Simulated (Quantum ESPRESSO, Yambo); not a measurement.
# Beyond one shot: WO3 (Pm-3m), part 2 of 2

Aim: iterate the self-energy on WO3 (Pm-3m) and follow the gap from cycle to cycle.

Quantum ESPRESSO 7.5 and Yambo 5.3.0; PBEsol and many-body steps on it, plane waves. Known limits of the many-body steps: not at the basis limit; no spin-orbit coupling; coarse k mesh.

So far. Step 5 (evGW0, cycle 1): Against G0W0 in Yambo (4×4×4 mesh, 97 bands, screening to 122.5 eV, Godby-Needs plasmon pole), the gap moves by +0.122 eV. Step 6 (evGW0, cycle 2): Against the cycle before, the gap moves by +0.017 eV.

## Step 7: evGW0, cycle 3

Level of this step: evGW0 on PBEsol, plane waves, norm-conserving pseudopotentials (Yambo).

Contents of gw4.in:

```
HF_and_locXC
gw0
dyson
ppa
em1d
rim_cut
RandQpts= 1000000
RandGvec= 1 RL
EXXRLvcs= 72 Ry
VXCRLvcs= 288 Ry
Chimod= "HARTREE"
% BndsRnXp
 1 | 97 |
%
NGsBlkXp= 9 Ry
% LongDrXp
 1 | 1 | 1 |
%
% GbndRnge
 1 | 97 |
%
DysSolver= "n"
ExtendOut
PPAPntXp= 27.21138 eV
% QPkrange
 1 | 10 | 8 | 22 |
%
GfnQPdb= "E < ./gw3_fix/ndb.QP"
```

Launch:

```
$ OMP_NUM_THREADS=1 mpirun -n 4 yambo -F gw4.in -J gw4,gw1_W -C gw4 > gw4.log
```

Log:

```text
 Yambo, version 5.3.0

 [02] CORE Variables Setup
 =========================

  [... cell, symmetries and grids as in the set-up ...]

  [02.05] Energies & Occupations
  ==============================

  [X] === General ===
  [X] Electronic Temperature                        :  0.000000  0.000000 [eV K]
  [X] Bosonic    Temperature                        :  0.000000  0.000000 [eV K]
  [X] Finite Temperature mode                       : no
  [X] El. density                                   :  0.58033E+24 [cm-3]
[...]
QP @ state[ 1 ] K range                          :   1  10
   QP @ state[ 1 ] b range                          :   8  22
   GF energies kind                                 : Perdew, Burke & Ernzerhof SOL(X)+Perdew, Burke & Ernzerhof SOL(C)+ E < ./gw1/ndb.QP + @E Fit+ E < ./
   GF WF`s kind                                     : Perdew, Burke & Ernzerhof SOL(X)+Perdew, Burke & Ernzerhof SOL(C)
   Xs energies kind                                 : Perdew, Burke & Ernzerhof SOL(X)+Perdew, Burke & Ernzerhof SOL(C)
   Xs WF`s kind                                     : Perdew, Burke & Ernzerhof SOL(X)+Perdew, Burke & Ernzerhof SOL(C)

 [13] Game Over & Game summary
```

This step gave:

```yaml
quasiparticle_gap_on_the_mesh: 1.557 eV
gap_of_the_density_functional_on_the_mesh: 0.5853 eV
k_of_the_valence_top: -0.5, -0.5, -0.5
k_of_the_conduction_bottom: 0, 0, 0
least_direct_quasiparticle_gap_on_the_computed_points: 2.727 eV
```

Against the cycle before, the gap moves by +0.003 eV.

The program's own table gives 1.735 eV, which is too large where the input levels are shifted: this version takes Σc at the unshifted level E₀, yet steps from the shifted one. The value above is the Newton step from E₀, E₀ + Z(Σc + Σx − Vxc), rebuilt from the printed columns.

## Step 8: evGW, cycle 1

This step: evGW on PBEsol, plane waves, norm-conserving pseudopotentials.

gw5.in, as its differences from gw4.in of step 7:

```diff
@@ -27,2 +27,3 @@
 %
-GfnQPdb= "E < ./gw3_fix/ndb.QP"
+GfnQPdb= "E < ./gw1/ndb.QP"
+XfnQPdb= "E < ./gw1/ndb.QP"
```

Launch:

```
$ OMP_NUM_THREADS=1 mpirun -n 4 yambo -F gw5.in -J gw5 -C gw5 > gw5.log
```

Log:

```text
 Yambo, version 5.3.0

 [02] CORE Variables Setup
 =========================

  [... cell, symmetries and grids as in the set-up ...]

  [02.05] Energies & Occupations
  ==============================

  [X] === General ===
  [X] Electronic Temperature                        :  0.000000  0.000000 [eV K]
  [X] Bosonic    Temperature                        :  0.000000  0.000000 [eV K]
  [X] Finite Temperature mode                       : no
  [X] El. density                                   :  0.58033E+24 [cm-3]
[...]
QP @ state[ 1 ] K range                          :   1  10
   QP @ state[ 1 ] b range                          :   8  22
   GF energies kind                                 : Perdew, Burke & Ernzerhof SOL(X)+Perdew, Burke & Ernzerhof SOL(C)+ E < ./gw1/ndb.QP + @E Fit
   GF WF`s kind                                     : Perdew, Burke & Ernzerhof SOL(X)+Perdew, Burke & Ernzerhof SOL(C)
   Xs energies kind                                 : Perdew, Burke & Ernzerhof SOL(X)+Perdew, Burke & Ernzerhof SOL(C)
   Xs WF`s kind                                     : Perdew, Burke & Ernzerhof SOL(X)+Perdew, Burke & Ernzerhof SOL(C)

 [15] Game Over & Game summary
```

This step gave:

* quasiparticle gap on the mesh: 1.756 eV
* gap of the density functional on the mesh: 0.5853 eV
* k of the valence top: -0.5, -0.5, -0.5
* k of the conduction bottom: 0, 0, 0
* least direct quasiparticle gap on the computed points: 2.919 eV

Against G0W0 in Yambo (4×4×4 mesh, 97 bands, screening to 122.5 eV, Godby-Needs plasmon pole), the gap moves by +0.341 eV.

The program's own table gives 1.900 eV, which is too large where the input levels are shifted: this version takes Σc at the unshifted level E₀, yet steps from the shifted one. The value above is the Newton step from E₀, E₀ + Z(Σc + Σx − Vxc), rebuilt from the printed columns.

## Step 9: evGW, cycle 2

gw6.in, as its differences from gw5.in of step 8:

```diff
@@ -27,3 +27,3 @@
 %
-GfnQPdb= "E < ./gw1/ndb.QP"
-XfnQPdb= "E < ./gw1/ndb.QP"
+GfnQPdb= "E < ./gw5_fix/ndb.QP"
+XfnQPdb= "E < ./gw5_fix/ndb.QP"
```

Launch:

```
$ OMP_NUM_THREADS=1 mpirun -n 4 yambo -F gw6.in -J gw6 -C gw6 > gw6.log
```

Log:

```text
 Yambo, version 5.3.0

 [02] CORE Variables Setup
 =========================

  [... cell, symmetries and grids as in the set-up ...]

  [02.05] Energies & Occupations
  ==============================

  [X] === General ===
  [X] Electronic Temperature                        :  0.000000  0.000000 [eV K]
  [X] Bosonic    Temperature                        :  0.000000  0.000000 [eV K]
  [X] Finite Temperature mode                       : no
  [X] El. density                                   :  0.58033E+24 [cm-3]
[...]
QP @ state[ 1 ] K range                          :   1  10
   QP @ state[ 1 ] b range                          :   8  22
   GF energies kind                                 : Perdew, Burke & Ernzerhof SOL(X)+Perdew, Burke & Ernzerhof SOL(C)+ E < ./gw1/ndb.QP + @E Fit+ E < ./
   GF WF`s kind                                     : Perdew, Burke & Ernzerhof SOL(X)+Perdew, Burke & Ernzerhof SOL(C)
   Xs energies kind                                 : Perdew, Burke & Ernzerhof SOL(X)+Perdew, Burke & Ernzerhof SOL(C)
   Xs WF`s kind                                     : Perdew, Burke & Ernzerhof SOL(X)+Perdew, Burke & Ernzerhof SOL(C)

 [15] Game Over & Game summary
```

This step gave:

- quasiparticle gap on the mesh: 1.872 eV
- gap of the density functional on the mesh: 0.5853 eV
- k of the valence top: -0.5, -0.5, -0.5
- k of the conduction bottom: 0, 0, 0
- least direct quasiparticle gap on the computed points: 3.039 eV

Against the cycle before, the gap moves by +0.116 eV.

The program's own table gives 2.068 eV, which is too large where the input levels are shifted: this version takes Σc at the unshifted level E₀, yet steps from the shifted one. The value above is the Newton step from E₀, E₀ + Z(Σc + Σx − Vxc), rebuilt from the printed columns.

## Step 10: evGW, cycle 3

gw7.in, as its differences from gw6.in of step 9:

```diff
@@ -27,3 +27,3 @@
 %
-GfnQPdb= "E < ./gw5_fix/ndb.QP"
-XfnQPdb= "E < ./gw5_fix/ndb.QP"
+GfnQPdb= "E < ./gw6_fix/ndb.QP"
+XfnQPdb= "E < ./gw6_fix/ndb.QP"
```

Launch:

```
$ OMP_NUM_THREADS=1 mpirun -n 4 yambo -F gw7.in -J gw7 -C gw7 > gw7.log
```

Log:

```text
 Yambo, version 5.3.0

 [02] CORE Variables Setup
 =========================

  [... cell, symmetries and grids as in the set-up ...]

  [02.05] Energies & Occupations
  ==============================

  [X] === General ===
  [X] Electronic Temperature                        :  0.000000  0.000000 [eV K]
  [X] Bosonic    Temperature                        :  0.000000  0.000000 [eV K]
  [X] Finite Temperature mode                       : no
  [X] El. density                                   :  0.58033E+24 [cm-3]
[...]
QP @ state[ 1 ] K range                          :   1  10
   QP @ state[ 1 ] b range                          :   8  22
   GF energies kind                                 : Perdew, Burke & Ernzerhof SOL(X)+Perdew, Burke & Ernzerhof SOL(C)+ E < ./gw1/ndb.QP + @E Fit+ E < ./
   GF WF`s kind                                     : Perdew, Burke & Ernzerhof SOL(X)+Perdew, Burke & Ernzerhof SOL(C)
   Xs energies kind                                 : Perdew, Burke & Ernzerhof SOL(X)+Perdew, Burke & Ernzerhof SOL(C)
   Xs WF`s kind                                     : Perdew, Burke & Ernzerhof SOL(X)+Perdew, Burke & Ernzerhof SOL(C)

 [15] Game Over & Game summary
```

Numbers from this step:

| Item | Value |
| --- | --- |
| quasiparticle gap on the mesh | 1.911 eV |
| gap of the density functional on the mesh | 0.5853 eV |
| k of the valence top | -0.5, -0.5, -0.5 |
| k of the conduction bottom | 0, 0, 0 |
| least direct quasiparticle gap on the computed points | 3.079 eV |

Against the cycle before, the gap moves by +0.038 eV.

The program's own table gives 2.123 eV, which is too large where the input levels are shifted: this version takes Σc at the unshifted level E₀, yet steps from the shifted one. The value above is the Newton step from E₀, E₀ + Z(Σc + Σx − Vxc), rebuilt from the printed columns.

## Step 11: evGW, cycle 4

gw8.in, as its differences from gw7.in of step 10:

```diff
@@ -27,3 +27,3 @@
 %
-GfnQPdb= "E < ./gw6_fix/ndb.QP"
-XfnQPdb= "E < ./gw6_fix/ndb.QP"
+GfnQPdb= "E < ./gw7_fix/ndb.QP"
+XfnQPdb= "E < ./gw7_fix/ndb.QP"
```

Launch:

```
$ OMP_NUM_THREADS=1 mpirun -n 4 yambo -F gw8.in -J gw8 -C gw8 > gw8.log
```

Log:

```text
 Yambo, version 5.3.0

 [02] CORE Variables Setup
 =========================

  [... cell, symmetries and grids as in the set-up ...]

  [02.05] Energies & Occupations
  ==============================

  [X] === General ===
  [X] Electronic Temperature                        :  0.000000  0.000000 [eV K]
  [X] Bosonic    Temperature                        :  0.000000  0.000000 [eV K]
  [X] Finite Temperature mode                       : no
  [X] El. density                                   :  0.58033E+24 [cm-3]
[...]
QP @ state[ 1 ] K range                          :   1  10
   QP @ state[ 1 ] b range                          :   8  22
   GF energies kind                                 : Perdew, Burke & Ernzerhof SOL(X)+Perdew, Burke & Ernzerhof SOL(C)+ E < ./gw1/ndb.QP + @E Fit+ E < ./
   GF WF`s kind                                     : Perdew, Burke & Ernzerhof SOL(X)+Perdew, Burke & Ernzerhof SOL(C)
   Xs energies kind                                 : Perdew, Burke & Ernzerhof SOL(X)+Perdew, Burke & Ernzerhof SOL(C)
   Xs WF`s kind                                     : Perdew, Burke & Ernzerhof SOL(X)+Perdew, Burke & Ernzerhof SOL(C)

 [15] Game Over & Game summary
```

Numbers from this step:

```yaml
quasiparticle_gap_on_the_mesh: 1.924 eV
gap_of_the_density_functional_on_the_mesh: 0.5853 eV
k_of_the_valence_top: -0.5, -0.5, -0.5
k_of_the_conduction_bottom: 0, 0, 0
least_direct_quasiparticle_gap_on_the_computed_points: 3.093 eV
```

Against the cycle before, the gap moves by +0.014 eV.

The program's own table gives 2.141 eV, which is too large where the input levels are shifted: this version takes Σc at the unshifted level E₀, yet steps from the shifted one. The value above is the Newton step from E₀, E₀ + Z(Σc + Σx − Vxc), rebuilt from the printed columns.

## Step 12: evGW, cycle 5

gw9.in, as its differences from gw8.in of step 11:

```diff
@@ -27,3 +27,3 @@
 %
-GfnQPdb= "E < ./gw7_fix/ndb.QP"
-XfnQPdb= "E < ./gw7_fix/ndb.QP"
+GfnQPdb= "E < ./gw8_fix/ndb.QP"
+XfnQPdb= "E < ./gw8_fix/ndb.QP"
```

Launch:

```
$ OMP_NUM_THREADS=1 mpirun -n 4 yambo -F gw9.in -J gw9 -C gw9 > gw9.log
```

Log:

```text
 Yambo, version 5.3.0

 [02] CORE Variables Setup
 =========================

  [... cell, symmetries and grids as in the set-up ...]

  [02.05] Energies & Occupations
  ==============================

  [X] === General ===
  [X] Electronic Temperature                        :  0.000000  0.000000 [eV K]
  [X] Bosonic    Temperature                        :  0.000000  0.000000 [eV K]
  [X] Finite Temperature mode                       : no
  [X] El. density                                   :  0.58033E+24 [cm-3]
[...]
QP @ state[ 1 ] K range                          :   1  10
   QP @ state[ 1 ] b range                          :   8  22
   GF energies kind                                 : Perdew, Burke & Ernzerhof SOL(X)+Perdew, Burke & Ernzerhof SOL(C)+ E < ./gw1/ndb.QP + @E Fit+ E < ./
   GF WF`s kind                                     : Perdew, Burke & Ernzerhof SOL(X)+Perdew, Burke & Ernzerhof SOL(C)
   Xs energies kind                                 : Perdew, Burke & Ernzerhof SOL(X)+Perdew, Burke & Ernzerhof SOL(C)
   Xs WF`s kind                                     : Perdew, Burke & Ernzerhof SOL(X)+Perdew, Burke & Ernzerhof SOL(C)

 [15] Game Over & Game summary
```

Numbers from this step:

```yaml
quasiparticle_gap_on_the_mesh: 1.932 eV
gap_of_the_density_functional_on_the_mesh: 0.5853 eV
k_of_the_valence_top: -0.5, -0.5, -0.5
k_of_the_conduction_bottom: 0, 0, 0
least_direct_quasiparticle_gap_on_the_computed_points: 3.101 eV
```

Against the cycle before, the gap moves by +0.008 eV.

The program's own table gives 2.151 eV, which is too large where the input levels are shifted: this version takes Σc at the unshifted level E₀, yet steps from the shifted one. The value above is the Newton step from E₀, E₀ + Z(Σc + Σx − Vxc), rebuilt from the printed columns.

## Step 13: Side by side

```
           run   mesh  bands  screening cutoff (eV)  DFT gap (eV)  gap on the mesh (eV)  direct (eV)
          G0W0  4×4×4     97                  122.5         0.585                 1.415        2.568
evGW0, cycle 1  4×4×4     97                  122.5         0.585                 1.538        2.705
evGW0, cycle 2  4×4×4     97                  122.5         0.585                 1.554        2.724
evGW0, cycle 3  4×4×4     97                  122.5         0.585                 1.557        2.727
 evGW, cycle 1  4×4×4     97                  122.5         0.585                 1.756        2.919
 evGW, cycle 2  4×4×4     97                  122.5         0.585                 1.872        3.039
 evGW, cycle 3  4×4×4     97                  122.5         0.585                 1.911        3.079
 evGW, cycle 4  4×4×4     97                  122.5         0.585                 1.924        3.093
 evGW, cycle 5  4×4×4     97                  122.5         0.585                 1.932        3.101
```

## Step 14: Summary of results

```json
{"G0W0": "1.415 eV", "evGW0, cycle 1": "1.538 eV", "evGW0, cycle 2": "1.554 eV", "evGW0, cycle 3": "1.557 eV", "evGW, cycle 1": "1.756 eV", "evGW, cycle 2": "1.872 eV", "evGW, cycle 3": "1.911 eV", "evGW, cycle 4": "1.924 eV", "evGW, cycle 5": "1.932 eV", "known limits": "not at the basis limit; no spin-orbit coupling; coarse k mesh"}
```

**Reading.** evGW0 ends at 1.56 eV, +0.14 eV from G0W0, after 3 cycles; the last moved the gap by 0.003 eV. evGW ends at 1.93 eV, +0.52 eV from G0W0, after 5 cycles; the last moved the gap by 0.008 eV. Bands and cutoff are finite, so the gap is not at the basis limit. The miss can reach some tenths of an eV and take either sign; the mesh is an error of its own. The 4×4×4 mesh is coarse for this cell, which bears on the long-range parts of exchange and screening. The many-body steps are scalar-relativistic: spin-orbit coupling is not in them.

[Paths, hosts, dates, memory and timing lines, banners, echoed tables and standing remarks are left out of the program output.]

[Logs are printed without paths, hosts, clocks, repeated set-up lines and the standing remarks that a program may print on its own settings, such as how far it seeks lower states.]

[Runs of the session that timed out or met a known fault of the program may be left out.]

[Hosts, paths, dates, database ids (printed as entryN), source tags and the programs' standing remarks are cut or masked in the printed files.]
